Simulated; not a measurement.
**How well the gap of Bi2WO6 (Aea2) can be computed**

The study climbs from cheap functionals to G0W0 on Bi2WO6 (Aea2) and then asks what each convergence step is worth.

Calculated with an electronic-structure code; density functionals, hybrids, G0W0, plane waves, PAW.

Most raw output is cut from this account.

**1. Set-up**

The structure is orthorhombic, space group Aea2 (No. 41). The conventional cell has a = 5.487 Å, b = 16.553 Å, c = 5.493 Å, α = 90.00°, β = 90.00°, γ = 90.00°. Nearest to Bi lie 6 O at 2.19 to 2.53 Å. W has 6 O at 1.81 to 2.15 Å nearest. Nearest to O lie 1 W at 1.88 Å and 2 Bi at 2.45 to 2.49 Å. Nearest to O lie 2 W at 1.81 to 2.15 Å. Nearest to O lie 4 Bi at 2.19 to 2.53 Å. Farther neighbours and most contacts between anions are not listed.

The cell and positions are those that the Materials Project relaxed with its own functionals (PBE, PBE+U or r2SCAN), kept fixed. Spin-orbit coupling is left out unless a step names it. The default PAW set here is soft_2. Its files were made with PBE.

**2. r2SCAN bands**

Levels along a band path, at the cheap level, show where the edges lie and whether the meshes to come will hold them.

This step: DFT, r2SCAN, plane waves, PAW.

Input file input.yaml:

```yaml
crystal:
  lattice:
    - [5.48711112, 0.0, 0.0]
    - [0.0, 8.27625207, 2.74669485]
    - [0.0, -8.27625207, 2.74669485]
  atoms:
    - { symbol: Bi, position: [0.02362751, 0.71236433, 0.36571111] }
    - { symbol: Bi, position: [0.97637249, 0.36571111, 0.71236433] }
    - { symbol: Bi, position: [0.47637249, 0.21236433, 0.86571111] }
    - { symbol: Bi, position: [0.52362751, 0.86571111, 0.21236433] }
    - { symbol: W, position: [0.5, 0.50632939, 0.50632939] }
    - { symbol: W, position: [0.0, 0.00632939, 0.00632939] }
    - { symbol: O, position: [0.41903716, 0.54321996, 0.32793925] }
    - { symbol: O, position: [0.58096284, 0.32793925, 0.54321996] }
    - { symbol: O, position: [0.08096284, 0.04321996, 0.82793925] }
    - { symbol: O, position: [0.91903716, 0.82793925, 0.04321996] }
    - { symbol: O, position: [0.24442723, 0.19598959, 0.23919303] }
    - { symbol: O, position: [0.75557277, 0.23919303, 0.19598959] }
    - { symbol: O, position: [0.7622444, 0.00908548, 0.51016787] }
    - { symbol: O, position: [0.2377556, 0.51016787, 0.00908548] }
    - { symbol: O, position: [0.7377556, 0.50908548, 0.01016787] }
    - { symbol: O, position: [0.2622444, 0.01016787, 0.50908548] }
    - { symbol: O, position: [0.74442723, 0.73919303, 0.69598959] }
    - { symbol: O, position: [0.25557277, 0.69598959, 0.73919303] }
kpoints:
  mp_grid: { grid: [4, 4, 4] }
  band_path:
    path:
      - [[0.0, 0.0, 0.0], [0.0, 0.5, -0.5], [0.0, 0.27753553, -0.72246447]]
      - [[0.0, -0.27753553, -0.27753553], [0.0, 0.0, 0.0], [-0.5, 0.0, 0.0], [-0.5, -0.27753553, -0.27753553]]
      - [[-0.5, 0.27753553, -0.72246447], [-0.5, 0.5, -0.5], [0.0, 0.5, -0.5]]
      - [[0.0, 0.0, 0.0], [0.0, 0.0, -0.5], [-0.5, 0.0, -0.5], [-0.5, 0.0, 0.0], [-0.5, 0.5, -0.5]]
    npoints: 10
hamiltonian:
  xc: r2scan
scf:
  occupations: { method: fermi_dirac, width: 0.02 }
  n_extra_bands: 10
output:
  eigenvalues: true
```

Run with:

```sh
> dft run input.yaml --threads 32 --pin off --max-ram 129024MiB --backend cuda --events-out ev --progress --plain --runs-dir out --devices 1 --max-vram 157GiB  # rebuilt from the run's record
```

It took 3 s on 1 × NVIDIA GB200 with 32 threads of Arm Neoverse V2, shared host; peak memory 1.7 GiB; 31 s of CPU time.

This step gave:

| Item | Value |
| --- | --- |
| filled bands | 80 |
| gap | 2.260 eV |
| valence top at | Y |
| conduction bottom at | Y |
| least direct gap | 2.260 eV |

The gap is direct, at (0.000, 0.500, -0.500).

The electronic bands at the labelled points (eV, zero at the top of the highest nominally filled band):

```
     point  band 77  band 78  band 79  band 80  band 81  band 82  band 83  band 84
         Γ    -0.67    -0.56    -0.49    -0.18     2.27     3.51     3.59     3.82
   halfway    -0.67    -0.57    -0.52    -0.07     2.27     3.47     3.48     3.79
         Y    -0.67    -0.57    -0.48     0.00     2.26     3.35     3.43     3.76
   halfway    -0.85    -0.57    -0.50    -0.04     2.59     3.38     3.65     3.88
        F0    -0.58    -0.50    -0.48    -0.20     3.36     3.42     3.84     3.85
jump to Δ0    -0.58    -0.50    -0.48    -0.20     3.36     3.42     3.84     3.85
   halfway    -0.64    -0.53    -0.50    -0.23     2.72     3.59     3.87     4.11
         Γ    -0.67    -0.56    -0.49    -0.18     2.27     3.51     3.59     3.82
   halfway    -0.61    -0.61    -0.39    -0.28     2.51     3.51     3.92     4.15
         Z    -0.59    -0.59    -0.36    -0.36     3.35     3.35     3.93     3.93
   halfway    -0.34    -0.34    -0.28    -0.28     3.50     3.50     3.87     3.87
        B0    -0.36    -0.36    -0.15    -0.15     3.49     3.49     3.98     3.98
jump to G0    -0.36    -0.36    -0.15    -0.15     3.49     3.49     3.98     3.98
   halfway    -0.58    -0.58    -0.22    -0.22     3.38     3.38     3.74     3.74
         T    -0.78    -0.78    -0.28    -0.28     3.21     3.21     3.66     3.66
   halfway    -0.76    -0.75    -0.45    -0.05     2.45     3.33     3.54     3.84
         Y    -0.67    -0.57    -0.48     0.00     2.26     3.35     3.43     3.76
 jump to Γ    -0.67    -0.56    -0.49    -0.18     2.27     3.51     3.59     3.82
   halfway    -0.65    -0.55    -0.51    -0.18     2.65     3.54     3.85     4.08
         S    -0.57    -0.57    -0.31    -0.31     3.50     3.50     3.77     3.77
   halfway    -0.40    -0.40    -0.24    -0.24     3.50     3.50     3.86     3.86
         R    -0.26    -0.26    -0.21    -0.21     3.50     3.50     4.01     4.01
   halfway    -0.41    -0.37    -0.28    -0.27     3.48     3.48     3.83     3.85
         Z    -0.59    -0.59    -0.36    -0.36     3.35     3.35     3.93     3.93
   halfway    -0.70    -0.70    -0.32    -0.32     3.29     3.29     3.75     3.75
         T    -0.78    -0.78    -0.28    -0.28     3.21     3.21     3.66     3.66
```

**3. r2SCAN+SOC**

Spin-orbit coupling can split or shift the edges; a non-collinear run measures by how much.

This step: DFT, r2SCAN with spin-orbit coupling, plane waves, PAW.

input.yaml, the sections that differ from step 2:

```yaml
kpoints:
  mp_grid: { grid: [4, 4, 4] }
  band_path:
    path:
      - [0.0, 0.0, 0.0]
      - [0.0, 0.5, -0.5]
      - [0.0, 0.27753553, -0.72246447]
      - [0.0, -0.27753553, -0.27753553]
      - [-0.5, 0.0, 0.0]
      - [-0.5, -0.27753553, -0.27753553]
      - [-0.5, 0.27753553, -0.72246447]
      - [-0.5, 0.5, -0.5]
    npoints: 1
scf:
  occupations: { method: fixed }
  n_extra_bands: 20
magnetization:
  noncollinear: true
  spin_orbit: true
# crystal, hamiltonian, output: as in step 2
```

Run time: 4.9 s. Hardware: 1 × NVIDIA GB200 with 32 threads; peak memory 2.1 GiB; 36 s of CPU time.

This step gave:

| Item | Value |
| --- | --- |
| gap | 2.287 eV |
| valence top at | Y |
| conduction bottom at | Y |
| least direct gap | 2.287 eV |

The gap stands +0.03 eV against r2SCAN.

**4. HSE06**

HSE06 mixes in a quarter of exact exchange at short range. Exchange couples all pairs of k points, which makes a full band path dear, so levels are read on the mesh and at chosen points.

This step: DFT, HSE06, plane waves, PAW.

Changes to input.yaml since step 3:

```diff
@@ -38,9 +38,6 @@
 hamiltonian:
-  xc: r2scan
+  xc: hse06
 scf:
   occupations: { method: fixed }
-  n_extra_bands: 20
-magnetization:
-  noncollinear: true
-  spin_orbit: true
+  n_extra_bands: 10
 output:
```

Run time: 22 s. Hardware: 1 × NVIDIA GB200 with 32 threads; peak memory 3.1 GiB; 5.6 min of CPU time.

Numbers from this step:

```yaml
gap: 3.035 eV
valence_top_at: Y
conduction_bottom_at: Y
least_direct_gap: 3.035 eV
```

The gap stands +0.77 eV against r2SCAN.

**5. HSE06+SOC**

This step: DFT, HSE06 with spin-orbit coupling, plane waves, PAW.

Changes to input.yaml since step 4:

```diff
@@ -41,3 +41,6 @@
   occupations: { method: fixed }
-  n_extra_bands: 10
+  n_extra_bands: 20
+magnetization:
+  noncollinear: true
+  spin_orbit: true
 output:
```

Run time: 83 s. Hardware: 1 × NVIDIA GB200 with 32 threads; peak memory 9.5 GiB.

Numbers from this step:

```
gap                  : 3.067 eV
valence top at       : Y
conduction bottom at : Y
least direct gap     : 3.067 eV
```

The gap stands +0.03 eV against HSE06.

**6. G0W0, 4×4×4 mesh, 744 empty bands, screening to 120 eV, hard PAW files**

G0W0 replaces the xc potential by the self-energy, built once from these orbitals. Only a window of levels is corrected, while the sums run over the empty bands that the input names. This step takes hard PAW files.

This step: G0W0 on r2SCAN, plane waves, PAW.

Changes to input.yaml since step 5:

```diff
@@ -26,22 +26,12 @@
   mp_grid: { grid: [4, 4, 4] }
-  band_path:
-    path:
-      - [0.0, 0.0, 0.0]
-      - [0.0, 0.5, -0.5]
-      - [0.0, 0.27753553, -0.72246447]
-      - [0.0, -0.27753553, -0.27753553]
-      - [-0.5, 0.0, 0.0]
-      - [-0.5, -0.27753553, -0.27753553]
-      - [-0.5, 0.27753553, -0.72246447]
-      - [-0.5, 0.5, -0.5]
-    npoints: 1
 hamiltonian:
-  xc: hse06
+  xc: r2scan
+  pseudopotentials: { kind: paw, source: dft }
 scf:
   occupations: { method: fixed }
-  n_extra_bands: 20
-magnetization:
-  noncollinear: true
-  spin_orbit: true
-output:
-  eigenvalues: true
+gw:
+  n_empty_bands: 744
+  ecut_chi: 120.0
+  qp_bands: [v4, c4]
+  qp_kpoints: band_edges
+  screening: { model: contour_deformation }
```

Run time: 3.9 min. Hardware: 1 × NVIDIA GB200 with 32 threads; peak memory 20 GiB.

This step gave:

```
bands summed                                 : 854
RPA ε∞ on this mesh (eigenvalues)            : 5.258, 5.428, 5.465
plane waves in the screening matrix          : 759
G0W0 gap on the mesh                         : 3.204 eV
k of the valence top                         : 0, -0.5, -0.5
k of the conduction bottom                   : 0, -0.5, -0.5
starting gap on the mesh                     : 2.269 eV
least direct G0W0 gap on the computed points : 3.204 eV
```

The gap on the mesh goes from 2.27 eV to 3.20 eV, a correction of +0.93 eV. Between the two edge states, bare exchange in place of the xc potential would open the gap by 8.55 eV, and correlation takes back 7.62 eV.

**7. G0W0, 4×4×4 mesh, 1483 empty bands, screening to 190 eV, hard PAW files**

Another rung: the empty bands reach about as high as the screening cutoff, so the two stay in balance.

Changes to input.yaml since step 6:

```diff
@@ -32,4 +32,4 @@
 gw:
-  n_empty_bands: 744
-  ecut_chi: 120.0
+  n_empty_bands: 1483
+  ecut_chi: 190.0
   qp_bands: [v4, c4]
```

Wall time 9.5 min (1 × NVIDIA GB200 with 32 threads); peak memory 28 GiB; 27 min of CPU time.

Numbers from this step:

* bands summed: 1593
* RPA ε∞ on this mesh (eigenvalues): 5.231, 5.398, 5.435
* plane waves in the screening matrix: 1493
* q-points in the mesh: 64
* G0W0 gap on the mesh: 3.238 eV
* k of the valence top: 0, -0.5, -0.5
* k of the conduction bottom: 0, -0.5, -0.5
* starting gap on the mesh: 2.269 eV
* Z at the valence top: 0.7527
* Z at the conduction bottom: 0.7835
* least direct G0W0 gap on the computed points: 3.238 eV

Against the run with 4×4×4 mesh, 744 empty bands, screening to 120 eV, hard PAW files, the gap moves by +0.03 eV.

Limits: finite bands, cutoff and mesh; no spin-orbit coupling. v1 is the top filled band, c1 the lowest empty one. The levels before and after the correction (eV, zero at the valence-band top of each column):

```
           conduction bottom  valence top
Kohn-Sham               2.27         0.00
     G0W0               3.24         0.00
```

```
                      level  occupation  energy (eV)
Kohn-Sham  (0 -0.5 -0.5) v4           2       -0.666
Kohn-Sham  (0 -0.5 -0.5) v3           2       -0.561
Kohn-Sham  (0 -0.5 -0.5) v2           2       -0.479
Kohn-Sham  (0 -0.5 -0.5) v1           2        0.000
Kohn-Sham  (0 -0.5 -0.5) c1           0        2.269
Kohn-Sham  (0 -0.5 -0.5) c2           0        3.356
Kohn-Sham  (0 -0.5 -0.5) c3           0        3.445
Kohn-Sham  (0 -0.5 -0.5) c4           0        3.764
     G0W0  (0 -0.5 -0.5) v4           2       -0.611
     G0W0  (0 -0.5 -0.5) v3           2       -0.508
     G0W0  (0 -0.5 -0.5) v2           2       -0.483
     G0W0  (0 -0.5 -0.5) v1           2        0.000
     G0W0  (0 -0.5 -0.5) c1           0        3.238
     G0W0  (0 -0.5 -0.5) c2           0        3.965
     G0W0  (0 -0.5 -0.5) c3           0        4.457
     G0W0  (0 -0.5 -0.5) c4           0        4.713
```

The parts of the quasiparticle energy at the two band edges (eV; QP = start + Σx + Σc − Vxc):

```
       run               edge  start      Σx     Σc     Vxc     Z     QP
 854 bands        valence top  10.68  -24.67   3.68  -20.93  0.76  10.61
 854 bands  conduction bottom  12.95  -15.60  -3.94  -20.42  0.79  13.82
1593 bands        valence top  10.68  -24.67   3.43  -20.93  0.75  10.37
1593 bands  conduction bottom  12.95  -15.60  -4.16  -20.42  0.78  13.60
```

**8. The ladder**

Times are wall times on 1 × NVIDIA GB200 with 32 threads of Arm Neoverse V2, shared host, good to a factor of about two. G0W0 rows are gaps on the mesh, lowered by the amount that the mesh misses the start's edges, a rough step that assumes the same correction there.

```
                                   level  gap (eV)  least direct gap (eV)     time
                                  r2SCAN      2.26                   2.26      3 s
                              r2SCAN+SOC      2.29                   2.29    4.9 s
                                   HSE06      3.03                   3.03     22 s
                               HSE06+SOC      3.07                   3.07     83 s
 G0W0@r2SCAN (744 empty bands, hard PAW)      3.20                      -  3.9 min
G0W0@r2SCAN (1483 empty bands, hard PAW)      3.24                      -  9.5 min
```

**9. Adding up the best estimate**

```
                                                                   term      eV  running total (eV)
                                             G0W0 on the mesh, top rung   3.238               3.238
to the limit, by a line in one over the bands through the two top rungs  +0.040               3.278
                                         spin-orbit change, from r2SCAN  +0.027               3.305
```

**10. Outcome**

| Quantity | Value |
| --- | --- |
| r2SCAN gap | 2.26 eV, direct |
| HSE06 | 3.03 eV |
| G0W0, top rung on the mesh | 3.24 eV |
| best estimate, G0W0@r2SCAN with spin-orbit change | 3.30 eV |
| GW settings of the top rung | 4×4×4 mesh, 1483 empty bands, screening to 190 eV, hard PAW files |
| known limits | one-shot GW, static lattice; one k mesh, untested |

What this shows: The best estimate for G0W0@r2SCAN is 3.30 eV, direct on the mesh, against 2.29 eV at the start (both with spin-orbit coupling). The limit rests on the two highest rungs, unchecked by another pair. Among the functionals HSE06 comes nearest: −0.24 eV from the estimate without its spin-orbit term (3.28 eV). All runs took 15 min, 88 % of it in G0W0.

[Paths, hosts, dates, memory and timing lines, banners, echoed tables and standing remarks are left out of the program output.]

[Logs are printed without paths, hosts, clocks, repeated set-up lines and the standing remarks that a program may print on its own settings, such as how far it seeks lower states.]

[Runs of the session that timed out or met a known fault of the program may be left out.]

[Cells called generated may have been cut or substituted from an entry of the Crystallography Open Database or the Materials Project.]

[Hosts, paths, dates, database ids (printed as entryN), source tags and the programs' standing remarks are cut or masked in the printed files.]
